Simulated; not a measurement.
# Bi2Se3: valence-band photoemission, part 2 of 3

Wanted: projected DOS of Bi2Se3, weighted into photoemission and X-ray emission spectra, at several levels of theory.

From the literature, measured:
- Band energy, Se-resolved valence DOS peak, binding energy below Fermi level: 1.7 eV (standing-wave HAXPES at 3000 eV; commercial crystal cleaved in situ, naturally electron doped; 300 K; broad feature from standing-wave decomposition, cross-section weighted; electron-doped crystal, theory shifted 0.4 eV to higher binding energy to match). “Orbital contributions in the element-resolved valence electronic structure of Bi2Se3”, 2021, arxiv:2108.01833.

DFT, r2SCAN, plane-wave PAW, default files, scalar-relativistic (the session's first sound run).

So far: The starting structure; The base run.

## Step 2: The base run (continued)

Shapes are the site's partial DOS without matrix elements, which overweights lines from ligand s bands. Intensity against emission energy less the core level's binding energy, zero at the Fermi level; read off at these points; values in % of the unpolarised maximum:

```
emission energy less the core level's binding energy (eV)  Se K-beta valence  Se K-beta valence, E along x  Se K-beta valence, E along y  Se K-beta valence, E along z  Se L3-N1
                                                    -25.0              0.717                         0.714                         0.714                         0.725     0.438
                                                    -24.0              0.839                         0.835                         0.835                         0.847     0.684
                                                    -23.0              0.783                         0.779                         0.779                         0.790     0.518
                                                    -22.0              0.796                         0.791                         0.791                         0.806     0.597
                                                    -21.0              0.868                         0.861                         0.861                         0.880     0.750
                                                    -20.0              0.976                         0.968                         0.968                         0.994     0.992
                                                    -19.0               1.12                          1.11                          1.11                          1.15      1.39
                                                    -18.0               1.33                          1.31                          1.31                          1.37      2.09
                                                    -17.0               1.63                          1.59                          1.59                          1.71      3.57
                                                    -16.0               2.14                          2.05                          2.05                          2.33      7.81
                                                    -15.0               3.07                          2.86                          2.86                          3.48      26.9
                                                    -14.0               4.08                          3.87                          3.87                          4.49      67.1
                                                    -13.0               4.70                          4.70                          4.70                          4.70      82.6
                                                    -12.0               6.25                          6.60                          6.60                          5.55      19.8
                                                    -11.0               8.74                          9.14                          9.14                          7.95      20.9
                                                    -10.0               8.80                          8.69                          8.69                          9.03      15.9
                                                     -9.0               8.86                          8.71                          8.71                          9.16      7.27
                                                     -8.0               11.2                          11.2                          11.2                          11.3      2.79
                                                     -7.0               17.6                          17.5                          17.5                          17.6      1.75
                                                     -6.0               32.5                          32.5                          32.5                          32.5      1.72
                                                     -5.0               58.0                          58.0                          58.0                          58.0      2.47
                                                     -4.0               84.6                          84.5                          84.5                          84.8      3.94
                                                     -3.0               98.2                          98.0                          98.0                          98.4      3.93
                                                     -2.4              100.0                          99.7                          99.7                           101      3.23
                                                     -2.3               99.9                          99.6                          99.6                           101      3.10
                                                     -2.0               98.7                          98.4                          98.4                          99.3      2.73
                                                     -1.0               76.3                          76.2                          76.2                          76.7      1.65
                                                      0.0               39.5                          39.1                          39.1                          40.4     0.679
                                                      1.0               20.0                          19.8                          19.8                          20.5     0.403
```

Sums over each group's atoms; left-over states aren't shared out by site. Site centres, by row:

```
group  element  shell  occupied states  centre of occupied part (eV)  centre up to the window's top (eV)
  Bi1       Bi     6s            3.934                        -10.35                              -10.18
  Bi1       Bi     6p            4.634                        -5.021                             -0.3242
  Bi1       Bi     5d               20                        -24.19                              -24.19
  Se3       Se     4s            3.775                        -12.56                              -11.78
  Se3       Se     4p            8.919                        -3.179                              -1.705
  Se5       Se     4s            1.865                        -12.64                              -11.74
  Se5       Se     4p            4.688                        -3.189                              -1.772
```

Broadened DOS, unweighted empty DOS against E, zero at the Fermi level; read off at these points:

```
E (eV)  broadened DOS, unweighted empty DOS (states/eV/cell)
 -0.25                                                9.4e-5
  0.00                                               0.00234
  0.25                                                0.0233
  0.50                                                 0.123
  0.75                                                 0.446
  1.00                                                  1.25
  1.25                                                  2.44
  1.50                                                  3.32
  1.75                                                  3.87
  2.00                                                  4.25
  2.25                                                  3.95
  2.50                                                  3.50
  2.75                                                  3.24
  3.00                                                  3.20
  3.25                                                  3.13
  3.50                                                  3.18
  3.75                                                  3.29
  4.00                                                  2.91
  4.25                                                  2.75
  4.50                                                  2.68
  4.75                                                  2.30
  5.00                                                  1.96
  5.25                                                  1.62
  5.50                                                  1.31
  5.75                                                  1.37
  6.00                                                  1.88
  6.25                                                  2.26
  6.50                                                  2.02
  6.75                                                  1.89
  7.00                                                  2.23
  7.25                                                  2.36
```

Electrostatic potential energy in the ac plane of the conventional cell at fractional y = 0.333, with atoms of Bi and Se within 0.2 Å of it. With pseudopotentials it is smooth inside the atoms' cores, unlike the true potential.

Ten even steps from '0' (-36 eV) to '9' (13 eV), each cell a mean:
```
99999988767789
89999850000047
99999987656789
99999999999999
99999999999999
99999886444578
99999851000047
99999998888899
99999999999999
88788999999999
99999975666668
99999987777789
99999999999999
98889999999999
88888999999999
99999976666679
99999986666679
88888999999999
98889999999999
99999999999999
99999986676679
99999976666678
88888999999999
99999999999999
```
Columns run along a (4.1 Å; values clipped at the 3rd and 97th percentile), rows up along c (28.6 Å), edges of the conventional cell, whose origin can differ from the input's. Atoms in or near the plane, at fractional coordinates: Bi at (0.67, 0.93), Bi at (0.67, 0.73), Se at (0.67, 0.12), Se at (0.67, 0.55), Se at (0.67, 0.33).

Valence density in the ac plane of the conventional cell at fractional y = 0.333, with atoms of Bi and Se within 0.2 Å of it. It is the smooth field of the valence electrons, not physical close to the nuclei.

Ten steps, logarithmic in the rise over the least value, from '_' (0 e/Å³) to '@' (15 e/Å³), each cell a mean:
```
..............::::----::....
..______..::--**##%%##**==::
..............::--==--::....
__......____________________
..........__________________
............::--==++++--::..
..______..::--**######**==::
................::::::......
....::......________________
....::......................
....____..::--++%%@@@@**--::
__________..::--**##**==::..
..........__________________
..::::::....______________..
....::......______....____..
..______....::++%%@@%%++--::
..______....::==##%%##++::..
..::::::....______________..
..::::::....______________..
__......____________________
__________..::==##@@%%++--..
..........::::==##@@%%++--::
....::......______________..
....::......________________
```
Columns run along a (4.1 Å), rows up along c (28.6 Å), edges of the conventional cell, whose origin can differ from the input's. Atoms in or near the plane, at fractional coordinates: Bi at (0.67, 0.93), Bi at (0.67, 0.73), Se at (0.67, 0.12), Se at (0.67, 0.55), Se at (0.67, 0.33).

ELF in the ac plane of the conventional cell at fractional y = 0.333, with atoms of Bi and Se within 0.2 Å of it. It is the smooth field of the valence electrons, not physical close to the nuclei.

Values, 24 rows by 14 columns, each cell a mean:
```
0.39 0.49 0.53 0.50 0.41 0.31 0.26 0.27 0.30 0.31 0.31 0.28 0.27 0.30
0.22 0.16 0.15 0.16 0.21 0.32 0.41 0.37 0.22 0.20 0.21 0.34 0.42 0.34
0.50 0.58 0.60 0.58 0.51 0.40 0.31 0.28 0.28 0.28 0.28 0.27 0.29 0.37
0.32 0.37 0.39 0.38 0.33 0.25 0.14 0.06 0.03 0.03 0.03 0.05 0.11 0.21
0.39 0.45 0.48 0.46 0.41 0.30 0.16 0.07 0.05 0.04 0.05 0.07 0.15 0.28
0.45 0.52 0.55 0.53 0.47 0.38 0.31 0.31 0.30 0.30 0.30 0.31 0.32 0.36
0.21 0.15 0.14 0.15 0.20 0.31 0.41 0.38 0.24 0.22 0.23 0.35 0.42 0.33
0.45 0.56 0.60 0.57 0.48 0.35 0.25 0.23 0.25 0.26 0.25 0.23 0.23 0.31
0.39 0.46 0.49 0.47 0.41 0.30 0.17 0.07 0.04 0.03 0.03 0.06 0.14 0.27
0.26 0.30 0.32 0.31 0.27 0.24 0.24 0.29 0.34 0.36 0.34 0.31 0.26 0.24
0.41 0.21 0.15 0.19 0.36 0.59 0.72 0.71 0.56 0.45 0.53 0.69 0.73 0.63
0.24 0.09 0.06 0.08 0.21 0.43 0.62 0.73 0.73 0.70 0.72 0.74 0.65 0.48
0.41 0.54 0.59 0.55 0.43 0.28 0.15 0.11 0.13 0.16 0.14 0.11 0.12 0.23
0.46 0.53 0.55 0.54 0.47 0.36 0.21 0.09 0.03 0.02 0.03 0.07 0.16 0.32
0.25 0.30 0.32 0.31 0.27 0.21 0.19 0.23 0.28 0.30 0.28 0.24 0.19 0.20
0.36 0.16 0.11 0.14 0.31 0.55 0.70 0.73 0.61 0.51 0.58 0.71 0.72 0.59
0.32 0.17 0.13 0.16 0.28 0.48 0.64 0.71 0.65 0.59 0.63 0.70 0.67 0.53
0.27 0.32 0.34 0.32 0.28 0.21 0.16 0.16 0.19 0.21 0.20 0.16 0.15 0.19
0.50 0.58 0.60 0.59 0.52 0.39 0.21 0.08 0.03 0.02 0.03 0.08 0.19 0.35
0.34 0.45 0.51 0.47 0.36 0.22 0.14 0.17 0.23 0.26 0.24 0.18 0.15 0.20
0.30 0.11 0.05 0.09 0.26 0.51 0.69 0.76 0.69 0.64 0.68 0.75 0.72 0.56
0.38 0.22 0.18 0.21 0.34 0.54 0.68 0.70 0.59 0.51 0.57 0.68 0.69 0.58
0.25 0.30 0.32 0.31 0.26 0.21 0.19 0.22 0.25 0.27 0.26 0.22 0.19 0.20
0.45 0.52 0.55 0.53 0.47 0.34 0.19 0.07 0.04 0.03 0.04 0.07 0.17 0.31
```
Columns run along a (4.1 Å), rows up along c (28.6 Å), edges of the conventional cell, whose origin can differ from the input's. Atoms in or near the plane, at fractional coordinates: Bi at (0.67, 0.93), Bi at (0.67, 0.73), Se at (0.67, 0.12), Se at (0.67, 0.55), Se at (0.67, 0.33).

Recipe: projected DOS times atomic cross section and asymmetry factor (linear light, 54.7° from the polarisation), occupied states only, Fermi edge at 300 K, a Lorentzian width of 0.05 eV growing by 0 eV per eV of binding energy, and a resolution of 0.15 eV. Curves are cut 10 eV under the photon energy, above any shell that the free atom's threshold puts out of reach, or at the lower edge of the window: 25.8 eV at 150 eV, 25.8 eV at 1486.7 eV, 25.8 eV at 2150 eV and 25.8 eV at 5414.7 eV. Matrix elements of the solid and inelastic losses aren't modelled, nor non-dipole terms, which matter above 3 keV.

Share of each shell in the spectrum's area (%), by photon energy:

```
shell  150 eV  1486.7 eV  2150 eV  5414.7 eV
Bi 6s     2.4        2.2      2.4        4.2
Bi 6p     2.1        1.7      1.9        3.1
Bi 5d    67.3       80.8     81.7       79.1
Se 4s    12.3        6.0      6.1        7.8
Se 4p    15.8        9.3      7.9        5.7
```

At this level the gap is 0.49 eV on the path.

## Step 3: With spin–orbit coupling

This step: DFT, r2SCAN, plane-wave PAW, default files, with spin-orbit coupling.

Spin–orbit coupling splits and shifts levels of heavy atoms, so the bands are solved again with spinors.

Input file input.yaml:

```yaml
crystal:
  lattice:
    - [2.0715, 1.1959810826, 9.5453333333]
    - [-2.0715, 1.1959810826, 9.5453333333]
    - [0.0, -2.3919621653, 9.5453333333]
  atoms:
    - { symbol: Bi, position: [0.5992, 0.5992, 0.5992] }
    - { symbol: Bi, position: [0.4008, 0.4008, 0.4008] }
    - { symbol: Se, position: [0.7883, 0.7883, 0.7883] }
    - { symbol: Se, position: [0.2117, 0.2117, 0.2117] }
    - { symbol: Se, position: [0.0, 0.0, 0.0] }
kpoints:
  mp_grid: { grid: [8, 8, 8] }
  band_path:
    path:
      - [[0.0, 0.0, 0.0], [0.5, 0.5, 0.5], [0.822867, 0.177133, 0.5]]
      - [[0.5, -0.177133, 0.177133], [0.5, 0.0, 0.0], [0.0, 0.0, 0.0], [0.338566, -0.338566, 0.0]]
      - [[0.661434, 0.0, 0.338566], [0.5, 0.0, 0.5], [0.0, 0.0, 0.0]]
    npoints: 12
scf:
  occupations: { method: fermi_dirac, width: 0.02 }
  n_extra_bands: 28
hamiltonian:
  xc: r2scan
  pseudopotentials: { kind: paw_fr }
output:
  forces: true
  stress: true
  dos:
    projected: true
    de: 0.05
    e_range: [-30, 12]
    nscf_kmesh: { grid: [12, 12, 12] }
    method: { smearing: { sigma: 0.08, scheme: gaussian } }
  fatbands: true
magnetization:
  noncollinear: true
  spin_orbit: true
```

Run with:

```console
> dft run input.yaml --threads 2 --pin off --max-ram 4096MiB --backend cpu --events-out ev --progress --plain --runs-dir out
```

Numbers of over 12 decimals in the logs are rounded to 6 here.

Log:

```text
basis.fft_grid_basis auto: the FFT boxes are laid along the combinations [[1, 0, -1], [0, 1, -1], [0, 0, 1]] of the cell's own vectors, 4.143, 4.143 and 9.840 Å long. The dense box has 32×32×72 points. Along the cell's own vectors, as sized, it would have 72×72×72, 5.06 times as many. Of the 12 symmetry operations that the crystal satisfies within crystal.symmetry.tolerance (time reversal apart; of a slab, those that [...]
scf.n_extra_bands = 28 over 78 filled bands (N_el = 78.0): the run solves 106 bands
Engine: dft, aarch64-unknown-linux-gnu
Pseudopotentials: kind: paw_fr
Pseudopotential: Bi, paw_fr, valence charge 15, recommended cutoff 500 eV (meta_gga), Bi.paw#standard-fr
Pseudopotential: Se, paw_fr, valence charge 16, recommended cutoff 500 eV (meta_gga), Se.paw#standard-fr
Functional definition: r2SCAN
  parameter k0 = 0.174
  parameter k1 = 0.065
  parameter a1 = 4.9479
  exchange = r2scan_x(k0 = k0, k1 = k1, a1 = a1)
  correlation = r2scan_c
non-collinear run that drives no moment, with spin-orbit: no starting moment large enough to seed its density (crystal.atoms[].spin), no starting occupations that ask for one, no magnetisation constraint and no magnetic field, so the semilocal B_xc is pinned to zero
Crystal: 5 atoms, lattice volume = 141.890 Å³
Basis set: ecut = 500 eV, 3587 PW (Γ), FFT grids on a1−a3, a2−a3, a3, exchange–correlation on 128×128×288 points (64 copies of the dense FFT grid, shifted against one another)
Bands: 106, of which v1, the nominal top of the filled ones, is band 78 counted from 1 (77 counted from 0)
Symmetry: 12 space group operations + 12 with time reversal
Magnetic group: BNS 166.98 (UNI 1328), of the structure as read, at distance tolerance 5.2e-5 Å
k-points: 65 of 512
Projection manifold: j_resolved (fully-relativistic pseudo-atomic orbitals)
Non-local potential: Bi, projectors of the file, l = 0: 2, l = 1: 4, l = 2: 4, l = 3: 4
Non-local potential: Se, projectors of the file, l = 0: 2, l = 1: 4, l = 2: 6, l = 3: 2
PAW form: soft (Blöchl's): semilocal exchange-correlation on the pseudo side does not see the compensation charge
PAW frozen core: Bi, regenerated for the run's functional (the file was generated under x = pbe(κ = 0.804, μ = 0.219515), c = pbe(β = 0.066725))
PAW frozen core: Se, regenerated for the run's functional (the file was generated under x = pbe(κ = 0.804, μ = 0.219515), c = pbe(β = 0.066725))
PAW one-centre angular grid: Bi, 590 points (default); XC on 285 of its mesh's 2899 points in the sphere
PAW one-centre angular grid: Se, 590 points (default); XC on 265 of its mesh's 2701 points in the sphere
Initial density: superposition of atomic densities (chi_scale 0.1, normalization cell, long waves kept (reshape's long-wave potential 0.38 eV rms))
Initial wavefunctions: pseudopotential atomic-orbital guess
Functional: x = r2scan, c = r2scan; τ floored in thin density (d = 2e-4 eV/Å³)
SCF iter   1: F=—  HF=-41181.395140 eV  |F-HF|=—  |Δ(HF+E_count)|=         —  Δρ=2.97e-2  dr2=5.29e0  dr2_τ=4.78e-3  dr2_m=0.00e0 (ungated)  ethr=3.10e-3  |M|=0.00e0 ∫|m|=0.00e0 μB  |m|>n=0.0e0 m-floor=0.0e0 τ_xc=0.0e0  β_m=0.30  ⟨swp⟩=6.2  Hψ=14907  notcnv=0  defer=1014
preconditioner: auto → Resta (q_TF=auto, 2.469 Å⁻¹)  ε∞=2.8  [insulator: Δε(μ)=0.429 eV  Ē_g=12.298 eV  σ=0.020 eV  W_gap=1.00  n_scr=36 (ndim 8)  ℏωp=16.5 eV  f_vac=0.016  D(μ)=0.00/eV (n_scr^D=0)  ε∞_Penn≈2.8]
spin=Noncollinear: Resta preconditioning applied to the charge; magnetization (m_x, m_y, m_z) channels mix plain (no charge-response kernel on spin).
SCF iter   2: F=—  HF=-41180.875335 eV  |F-HF|=—  |Δ(HF+E_count)|=   5.20e-1  Δρ=1.84e-2  dr2=3.76e-1  dr2_τ=5.54e-3  dr2_m=0.00e0 (ungated)  ethr=3.10e-3  |M|=0.00e0 ∫|m|=0.00e0 μB  |m|>n=0.0e0 m-floor=0.0e0 τ_xc=0.0e0  β_m=0.31  ⟨swp⟩=2.0  Hψ=4159  notcnv=0  defer=1434
SCF iter   3: F=—  HF=-41180.881680 eV  |F-HF|=—  |Δ(HF+E_count)|=   6.34e-3  Δρ=1.33e-2  dr2=1.88e-1  dr2_τ=9.25e-4  dr2_m=0.00e0 (ungated)  ethr=4.82e-4  |M|=0.00e0 ∫|m|=0.00e0 μB  |m|>n=0.0e0 m-floor=0.0e0 τ_xc=0.0e0  β_m=0.63  ⟨swp⟩=2.0  Hψ=2919  notcnv=0  defer=1434
SCF iter   4: F=—  HF=-41180.905063 eV  |F-HF|=—  |Δ(HF+E_count)|=   2.34e-2  Δρ=1.88e-3  dr2=4.35e-3  dr2_τ=4.08e-5  dr2_m=0.00e0 (ungated)  ethr=2.42e-4  |M|=0.00e0 ∫|m|=0.00e0 μB  |m|>n=0.0e0 m-floor=0.0e0 τ_xc=0.0e0  β_m=0.65  ⟨swp⟩=2.2  Hψ=4460  notcnv=0  defer=1434
SCF iter   5: F=—  HF=-41180.906849 eV  |F-HF|=—  |Δ(HF+E_count)|=   1.79e-3  Δρ=6.97e-4  dr2=4.38e-4  dr2_τ=5.31e-6  dr2_m=0.00e0 (ungated)  ethr=5.58e-6  |M|=0.00e0 ∫|m|=0.00e0 μB  |m|>n=0.0e0 m-floor=0.0e0 τ_xc=0.0e0  β_m=0.70  ⟨swp⟩=2.0  Hψ=5456  notcnv=0  defer=1434
SCF iter   6: F=—  HF=-41180.907100 eV  |F-HF|=—  |Δ(HF+E_count)|=   2.51e-4  Δρ=1.92e-4  dr2=4.70e-5  dr2_τ=3.73e-7  dr2_m=0.00e0 (ungated)  ethr=5.61e-7  |M|=0.00e0 ∫|m|=0.00e0 μB  |m|>n=0.0e0 m-floor=0.0e0 τ_xc=0.0e0  β_m=0.79  ⟨swp⟩=3.0  Hψ=5263  notcnv=0  defer=1434
SCF iter   7: F=—  HF=-41180.907220 eV  |F-HF|=—  |Δ(HF+E_count)|=   1.20e-4  Δρ=4.37e-5  dr2=2.72e-6  dr2_τ=3.34e-8  dr2_m=0.00e0 (ungated)  ethr=6.03e-8  |M|=0.00e0 ∫|m|=0.00e0 μB  |m|>n=0.0e0 m-floor=0.0e0 τ_xc=0.0e0  β_m=0.76  ⟨swp⟩=2.0  Hψ=5720  notcnv=0  defer=1434
SCF iter   8: F=—  HF=-41180.907221 eV  |F-HF|=—  |Δ(HF+E_count)|=   8.44e-7  Δρ=1.55e-5  dr2=4.10e-7  dr2_τ=5.76e-9  dr2_m=0.00e0 (ungated)  ethr=3.49e-9  |M|=0.00e0 ∫|m|=0.00e0 μB  |m|>n=0.0e0 m-floor=0.0e0 τ_xc=0.0e0  β_m=0.76  ⟨swp⟩=2.0  Hψ=5263  notcnv=0  defer=1434
SCF iter   9: F=-41180.907221 eV  HF=-41180.907221 eV  |F-HF|=2.76e-8  |Δ(HF+E_count)|=   8.41e-8  Δρ=5.39e-6  dr2=4.36e-8  dr2_τ=4.10e-10  dr2_m=0.00e0 (ungated)  ethr=1.28e-10  |M|=0.00e0 ∫|m|=0.00e0 μB  |m|>n=0.0e0 m-floor=0.0e0 τ_xc=0.0e0  ⟨swp⟩=14.3  Hψ=20852  notcnv=0
SCF 1 converged in 9 iterations: F = -41180.907221 eV  dr2 = 4.36e-8
[...]
NSCF: frozen V_eff on 87 k-points
NSCF: frozen V_eff on 189 k-points
```

Wall time 12 min (2 threads of Arm Neoverse V2, shared host); peak memory 3.4 GiB.

The run was cut off at the time limit after its SCF cycle had converged; no result of it is taken.

(Continued in part 3 of 3.)

[Logs are printed without paths, hosts, clocks, repeated set-up lines and the standing remarks that a program may print on its own settings, such as how far it seeks lower states.]

[Hosts, paths, dates, database ids (printed as entryN), source tags and the programs' standing remarks are cut or masked in the printed files.]

[Maps of the electrostatic potential energy from the program leave out the sawtooth potential of an applied field or a dipole correction, so their vacuum need not be flat; work functions include it.]

[Peak lists hold at most the 14 tallest peaks of each spectrum; further lines can be left out.]
